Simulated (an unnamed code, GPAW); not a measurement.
# TlS3Br (model structure): optical spectrum from first principles

Wanted: where TlS3Br (model structure) starts to absorb, how strongly, and its refractive index. The structure is a model built here, which may or may not match a known phase. It was built so: All I replaced by Br and O replaced by S in the R3m structure of TlIO3. The cell is first relaxed with the unnamed code.

Calculated with GPAW 26.7.0; DFT, PBE, plane-wave PAW (GPAW data sets), scalar-relativistic, RPA, optical limit.

Report form: the programs' logs are mostly left out.

## 1. The structure

It takes space group R3m (No. 160, trigonal). Conventional cell: a = 7.455 Å, b = 7.455 Å, c = 9.424 Å, α = 90.00°, β = 90.00°, γ = 120.00°. Nearest to Tl lie 3 S at 3.48 Å. Br has 3 S at 2.15 Å nearest. Nearest to S lie 1 Br at 2.15 Å. All I replaced by Br and O replaced by S in the R3m structure of TlIO3. Farther neighbours and most contacts between anions are not listed.

## 2. Relaxation

Spectra hang on bond lengths, so the cell is first brought to its minimum.

This step: DFT, PBE, plane-wave PAW, default files, scalar-relativistic, relaxation (unnamed code).

Input file input.yaml:

```yaml
crystal:
  lattice:
    - [3.7273484, 2.1519856, 3.14134488]
    - [-3.7273484, 2.1519856, 3.14134488]
    - [0.0, -4.30397121, 3.14134488]
  atoms:
    - { symbol: Tl, position: [0.00875085, 0.00875085, 0.00875085] }
    - { symbol: Br, position: [0.50186733, 0.50186733, 0.50186733] }
    - { symbol: S, position: [0.46189709, 0.46189709, 0.90328765] }
    - { symbol: S, position: [0.46189709, 0.90328765, 0.46189709] }
    - { symbol: S, position: [0.90328765, 0.46189709, 0.46189709] }
kpoints:
  mp_grid: { grid: [4, 4, 4] }
scf:
  occupations: { method: fermi_dirac, width: 0.05 }
hamiltonian:
  xc: pbe
output:
  forces: true
  stress: true
relax:
  f_tol: 0.02
  max_steps: 50
  cell: {}
```

Launch:

```sh
> dft run input.yaml --threads 1 --pin off --max-ram 4096MiB --backend cpu --events-out ev --progress --plain --runs-dir out
```

The job ended after 79 s (1 thread of Arm Neoverse V2, shared host; peak memory 0.36 GiB).

Step by step (22 of 23):

```csv
step,energy less that of the first step (eV),largest force component (eV/Å),pressure (GPa),volume (Å³)
1,0.0000,1.2648,1.83,151.18
2,-0.4113,0.2047,-0.34,152.47
3,-0.5560,0.1186,-0.51,148.91
4,-0.7379,0.2928,0.52,139.88
5,-0.8706,0.4113,1.28,136.82
6,-0.9885,0.7008,1.95,137.97
7,-1.3013,1.9369,3.80,139.03
8,-2.1083,0.4561,5.92,140.52
9,-2.7795,0.3424,1.81,158.64
10,-2.9084,1.3495,1.49,178.56
11,-3.0894,0.8019,0.92,179.03
13,-3.2339,0.2334,0.09,177.67
14,-3.2872,0.2779,-0.06,172.85
15,-3.3507,0.3611,0.09,167.45
16,-3.3813,0.2456,0.66,163.54
17,-3.3823,0.1290,-0.16,168.48
18,-3.4016,0.0796,0.12,168.27
19,-3.3348,0.6221,0.31,166.33
20,-3.4082,0.0240,0.02,169.53
21,-3.4091,0.0155,0.02,170.86
22,-3.4092,0.0037,0.00,171.25
23*,-3.4108,0.0035,0.01,171.25
```

Relaxation steps marked * repeat the geometry before them on a plane-wave basis chosen anew for their cell, so energy and pressure can jump there. Other such steps can lie between the rows shown. Relaxation step 19 was tried and not accepted.

Forces are held to the 6 operations that the run works with; a distortion that breaks them can't arise in this run.

```csv
"conventional cell, symmetrised",before,after,change
a (Å),7.455,7.704,+3.3 %
b (Å),7.455,7.704,+3.3 %
c (Å),9.424,9.996,+6.1 %
volume (Å³/atom),30.24,34.25,+13.3 %
```

The atoms that moved most (Å, as changes of fractional coordinates times the final cell):

```csv
atom,dx,dy,dz,length
Br2,0.000,0.000,1.399,1.399
S4,-1.096,0.633,-0.258,1.291
S5,1.096,0.633,-0.258,1.291
S3,0.000,-1.265,-0.258,1.291
Tl1,0.000,0.000,-0.624,0.624
```

The relaxed structure:

```xyz
5
Lattice="3.8519 2.2239 3.3319 -3.8519 2.2239 3.3319 0.0000 -4.4478 3.3319" Properties=species:S:1:pos:R:3 pbc="T T T"
Tl    0.0000    0.0000   -0.5362
Br    0.0000    0.0000    6.4150
S     0.0000   -3.2286    5.8294
S    -2.7961    1.6143    5.8294
S     2.7961    1.6143    5.8294
```

The relaxation ends with a largest force component of 0.0035 eV/Å and a pressure of 0.01 GPa.

## 3. Ground state

The self-consistent density comes first; it also tells whether there is a gap, which decides the occupations and the need for a Drude term.

This step: DFT, PBE, plane-wave PAW (GPAW data sets), scalar-relativistic, ground state (GPAW 26.7.0).

Input file gs.py:

```python
from ase import Atoms
from ase.dft.bandgap import bandgap
from gpaw import GPAW, PW, FermiDirac

atoms = Atoms(['Tl', 'Br', 'S', 'S', 'S'],
              cell=[[3.85190443, 2.22389806, 3.33192196],
                    [-3.85190443, 2.22389806, 3.33192196],
                    [0.00000000, -4.44779612, 3.33192195]],
              scaled_positions=[[0.94635365, 0.94635365, 0.94635365],
                                [0.64177659, 0.64177659, 0.64177659],
                                [0.34122635, 0.34122635, 0.06711708],
                                [0.34122635, 0.06711708, 0.34122635],
                                [0.06711708, 0.34122635, 0.34122635]],
              pbc=[True, True, True])
atoms.calc = GPAW(mode=PW(400), xc='PBE', kpts={'size': (4, 4, 4), 'gamma': True},
                  occupations=FermiDirac(0.05), maxiter=150, txt='gs.txt')
print('energy (eV)', atoms.get_potential_energy())
print('Fermi level (eV)', atoms.calc.get_fermi_level())
print('valence electrons', atoms.calc.get_number_of_electrons())
print('gap (eV)', bandgap(atoms.calc, output=None)[0])
print('direct gap (eV)', bandgap(atoms.calc, direct=True, output=None)[0])
atoms.calc.write('gs.gpw')
```

Launch:

```sh
> OMP_NUM_THREADS=1 python gs.py
```

Numbers from this step:

| Property | Result |
| --- | --- |
| energy | -16.04 eV |
| Fermi energy | 2.049 eV |
| gap on the k-mesh | 1.600 eV |
| direct gap on the mesh | 1.742 eV |
| electrons | 38 |

There is a gap, 1.60 eV on this mesh (points off the mesh can give less), so no carriers' term is needed.

## 4. Bands for the response

At the fixed density, many empty bands are solved on the mesh of the response, since the spectrum sums over them.

This step: DFT, PBE, plane-wave PAW (GPAW data sets), scalar-relativistic, bands at fixed density (GPAW 26.7.0).

Input file nscf.py:

```python
from ase.dft.bandgap import bandgap
from gpaw import GPAW, FermiDirac

calc = GPAW('gs.gpw').fixed_density(kpts={'size': (6, 6, 6), 'gamma': True}, nbands=80, convergence={'bands': 74},
                                    occupations=FermiDirac(0.001), txt='nscf.txt')
print('gap (eV)', bandgap(calc, output=None)[0])
print('direct gap (eV)', bandgap(calc, direct=True, output=None)[0])
print('top band over the Fermi level (eV)', min(calc.get_eigenvalues(kpt=k)[73] for k in range(len(calc.get_ibz_k_points()))) - calc.get_fermi_level())
calc.write('full.gpw', mode='all')
```

Launch:

```sh
> OMP_NUM_THREADS=1 python nscf.py
```

## 5. Dielectric function, RPA

Transitions between filled and empty bands, summed over the zone, give the optical response, so mesh, band count and broadening shape it.

The induced potential is part of this response.

This step: DFT, PBE, plane-wave PAW (GPAW data sets), scalar-relativistic, RPA, optical limit (GPAW 26.7.0).

Input file df.py:

```python
from gpaw.response.df import DielectricFunction

df = DielectricFunction('full.gpw', frequencies={'type': 'nonlinear', 'domega0': 0.03, 'omega2': 8},
                        ecut=50,
                        eta=0.05,
                        nbands=74,
                        txt='df.txt')
for direction in ['x', 'z']:
    df.get_dielectric_function(xc='RPA', direction=direction, filename=f'df_{direction}.csv')
```

Launch:

```sh
> OMP_NUM_THREADS=1 python df.py
```

Numbers from this step:

```
electronic dielectric constant ε∞, mean over x, y and z (by symmetry where fewer were run) : 4.297
centre of weight of the strongest loss peak in the window                                  : 17.78 eV
```

The Im ε has structure finer than the step of the table below, so its rows give means over 0.5 eV, whole bins alone (the curve runs from 0 to 23.0 eV). Peaks (eV: height): E ∥ x 3.38: 8.59, 7.97: 3.74, 8.96: 3.05, 10.24: 3.75; E ∥ z 5.47: 7.08, 6.49: 18.6, 8.77: 3.05.

Sum at mesh points, not converged in k; values under the direct gap are tails of Lorentzian lines. Table of Im ε by photon energy; means over each step:

```csv
photon energy (eV),E ∥ x,E ∥ z
0.5,0.0120,0.00936
1.0,0.0296,0.0230
1.5,0.0848,0.0688
2.0,0.699,0.554
2.5,2.35,1.95
3.0,5.22,2.86
3.5,6.82,1.95
4.0,2.26,2.60
4.5,1.09,3.38
5.0,1.01,4.31
5.5,0.861,4.90
6.0,0.756,2.44
6.5,0.947,7.00
7.0,1.47,0.747
7.5,3.11,0.746
8.0,3.51,1.52
8.5,2.53,2.20
9.0,2.66,2.72
9.5,2.10,1.03
10.0,2.00,0.773
10.5,2.76,0.665
11.0,1.49,0.693
11.5,1.50,0.632
12.0,1.83,0.948
12.5,1.86,1.39
13.0,1.76,1.17
13.5,1.36,0.896
14.0,1.45,1.05
14.5,1.22,1.17
15.0,1.19,1.26
15.5,1.26,1.17
16.0,0.995,0.631
16.5,0.642,0.612
17.0,0.533,0.761
17.5,0.519,0.853
18.0,0.515,0.644
18.5,0.478,0.722
19.0,0.413,0.697
19.5,0.406,0.634
20.0,0.379,0.598
20.5,0.343,0.570
21.0,0.324,0.527
21.5,0.334,0.505
22.0,0.331,0.492
22.5,0.339,0.482
```

The reflectivity at normal incidence has structure finer than the step of the table below, so its rows give means over 0.5 eV, whole bins alone (the curve runs from 0 to 23.0 eV). Peaks (eV: height): E ∥ x 3.68: 41.9, 8.21: 20.8, 9.42: 17.5, 10.59: 23.8, 13.17: 16.8, 14.13: 16.2, 16.34: 22.2; E ∥ z 2.47: 20.5, 5.51: 35.5, 6.76: 74.5, 9.35: 37.0, 15.63: 15.8.

Sum at mesh points, not converged in k. Table of reflectivity at normal incidence by photon energy; means over each step:

```csv
photon energy (eV),E ∥ x (%),E ∥ z (%)
0.5,12.6,11.9
1.0,13.3,12.5
1.5,14.9,13.8
2.0,17.6,15.6
2.5,21.9,19.1
3.0,25.9,17.1
3.5,35.0,13.6
4.0,26.8,17.4
4.5,5.47,18.6
5.0,4.69,21.4
5.5,4.62,27.9
6.0,5.90,13.8
6.5,7.69,49.4
7.0,12.2,55.3
7.5,16.6,5.90
8.0,18.5,7.60
8.5,15.5,12.0
9.0,15.2,23.9
9.5,14.5,28.3
10.0,10.4,9.42
10.5,21.9,4.16
11.0,12.9,3.78
11.5,8.92,2.15
12.0,12.1,3.97
12.5,13.0,7.73
13.0,15.5,7.40
13.5,13.8,4.71
14.0,13.5,5.45
14.5,13.6,6.27
15.0,12.6,8.62
15.5,14.8,12.9
16.0,19.9,7.50
16.5,19.0,3.73
17.0,12.6,3.88
17.5,8.89,6.55
18.0,7.44,4.47
18.5,8.24,4.75
19.0,5.94,4.89
19.5,5.23,4.79
20.0,4.70,4.46
20.5,3.93,4.35
21.0,3.25,3.99
21.5,2.76,3.64
22.0,2.54,3.36
22.5,2.46,3.48
```

The loss function −Im 1/ε at q → 0 has structure finer than the step of the table below, so its rows give means over 0.5 eV, whole bins alone (the curve runs from 0 to 23.0 eV). Peaks (eV: height): E ∥ x 4.20: 0.887, 9.62: 0.536, 10.88: 0.691, 17.07: 1.80, 18.62: 1.53; E ∥ z 7.21: 1.88, 9.68: 1.53, 10.88: 0.793, 13.25: 0.768, 15.73: 1.27, 17.72: 0.962, 19.21: 0.944.

Sum at mesh points, not converged in k; values under the direct gap are tails of Lorentzian lines. Loss function −Im 1/ε at q → 0 against energy loss; means over each step:

```csv
energy loss (eV),E ∥ x,E ∥ z
0.5,6.1e-4,5.2e-4
1.0,0.00138,0.00120
1.5,0.00315,0.00295
2.0,0.0194,0.0199
2.5,0.0425,0.0504
3.0,0.0820,0.112
3.5,0.137,0.107
4.0,0.488,0.0905
4.5,0.460,0.120
5.0,0.289,0.137
5.5,0.192,0.204
6.0,0.118,0.241
6.5,0.111,0.0731
7.0,0.0857,0.625
7.5,0.160,0.814
8.0,0.208,0.341
8.5,0.343,0.317
9.0,0.291,0.355
9.5,0.442,0.943
10.0,0.296,1.10
10.5,0.368,0.756
11.0,0.607,0.668
11.5,0.488,0.412
12.0,0.470,0.336
12.5,0.480,0.470
13.0,0.552,0.616
13.5,0.705,0.603
14.0,0.653,0.539
14.5,0.793,0.524
15.0,0.800,0.626
15.5,0.772,0.830
16.0,1.01,1.12
16.5,1.56,0.764
17.0,1.68,0.638
17.5,1.45,0.830
18.0,1.31,0.830
18.5,1.44,0.788
19.0,1.24,0.828
19.5,1.14,0.884
20.0,1.07,0.879
20.5,0.946,0.890
21.0,0.828,0.877
21.5,0.751,0.843
22.0,0.712,0.809
22.5,0.701,0.834
```

The Im ε, E ∥ x has structure finer than the step of the table below, so its rows give means over 0.5 eV, whole bins alone (the curve runs from 0 to 23.0 eV). Peaks (eV: height): without local fields 3.38: 10.8, 5.66: 13.6, 7.67: 8.37; with local fields 3.38: 8.59, 7.97: 3.74, 8.96: 3.05, 10.24: 3.75.

Sum at mesh points, not converged in k; values under the direct gap are tails of Lorentzian lines. Im ε, E ∥ x against photon energy; means over each step:

```csv
photon energy (eV),without local fields,with local fields
0.5,0.0155,0.0120
1.0,0.0378,0.0296
1.5,0.104,0.0848
2.0,0.815,0.699
2.5,2.80,2.35
3.0,6.34,5.22
3.5,7.74,6.82
4.0,2.54,2.26
4.5,1.69,1.09
5.0,1.85,1.01
5.5,7.08,0.861
6.0,5.26,0.756
6.5,2.88,0.947
7.0,4.81,1.47
7.5,7.14,3.11
8.0,6.32,3.51
8.5,3.71,2.53
9.0,2.53,2.66
9.5,2.37,2.10
10.0,2.22,2.00
10.5,1.32,2.76
11.0,2.08,1.49
11.5,2.22,1.50
12.0,1.51,1.83
12.5,1.56,1.86
13.0,1.30,1.76
13.5,0.780,1.36
14.0,0.919,1.45
14.5,0.877,1.22
15.0,0.986,1.19
15.5,0.600,1.26
16.0,0.413,0.995
16.5,0.366,0.642
17.0,0.343,0.533
17.5,0.349,0.519
18.0,0.309,0.515
18.5,0.251,0.478
19.0,0.244,0.413
19.5,0.239,0.406
20.0,0.202,0.379
20.5,0.188,0.343
21.0,0.185,0.324
21.5,0.179,0.334
22.0,0.175,0.331
22.5,0.169,0.339
```

From ε follow the optical constants at some laser and lamp lines:

```csv
wavelength (nm),n x,k x,R (%) x,1/α x,n z,k z,R (%) z,1/α z
1550,2.12,0.005,13.0,25 µm,2.07,0.004,12.2,31 µm
800,2.27,0.018,15.0,3.6 µm,2.19,0.015,13.9,4.3 µm
532,2.62,0.218,20.3,194 nm,2.47,0.141,18.1,299 nm
450,2.73,0.736,24.4,49 nm,2.33,0.575,18.4,62 nm
405,2.58,0.983,25.1,33 nm,2.06,0.686,16.2,47 nm
365,2.41,1.774,34.9,16 nm,1.97,0.623,14.5,47 nm
308,0.86,1.167,28.6,21 nm,2.32,0.714,19.5,34 nm
```

Below the direct gap, k and the depth come from the tails of the Lorentzian lines, not from transitions.

## 6. Summary of results

| Item | Value |
| --- | --- |
| electronic dielectric constant ε∞, mean over x, y and z (by symmetry where fewer were run) (RPA) | 4.30 |
| centre of weight of the strongest loss peak in the window, first axis | 17.8 eV |

In words: At this level (PBE, RPA) TlS3Br has a mean ε∞ = 4.30 and n = 2.12 at 1550 nm (E ∥ x). The cell grew by 13.3 % in volume. On the mesh the gap is 1.60 eV and the least direct gap 1.74 eV, so on this mesh the band edges lie at different points. Local fields change the static value along x from 5.78 to 4.36 (-25 %). The static values by axis are 4.36 (x), 4.17 (z). Excitons and phonon-assisted transitions are missing; PBE gaps are as a rule too small, which pulls the onset down and ε∞ up, while the missing spin-orbit coupling works the other way with such heavy atoms. Spin-orbit coupling is left out although heavy atoms are present. The curves end at 23 eV, about where the summed bands run out. The cell grew by 13 % in the relaxation, which can come from the guessed start or, where layers or molecules are weakly bound, from the missing dispersion term; a larger cell lowers ε. The sum runs over mesh points 0.19 Å⁻¹ apart with no interpolation, so peaks are partly noise of the mesh and static values carry its error. Besides steps told in other documents, this task had 1 run with a known fault of program or setting; those not told in a step above aren't shown.

[Machine, clock and banner lines and Python warnings are left out of the logs.]

[Logs are printed without paths, hosts, clocks, repeated set-up lines and the standing remarks that a program may print on its own settings, such as how far it seeks lower states.]

[Hosts, paths, dates, database ids (printed as entryN), source tags and the programs' standing remarks are cut or masked in the printed files.]
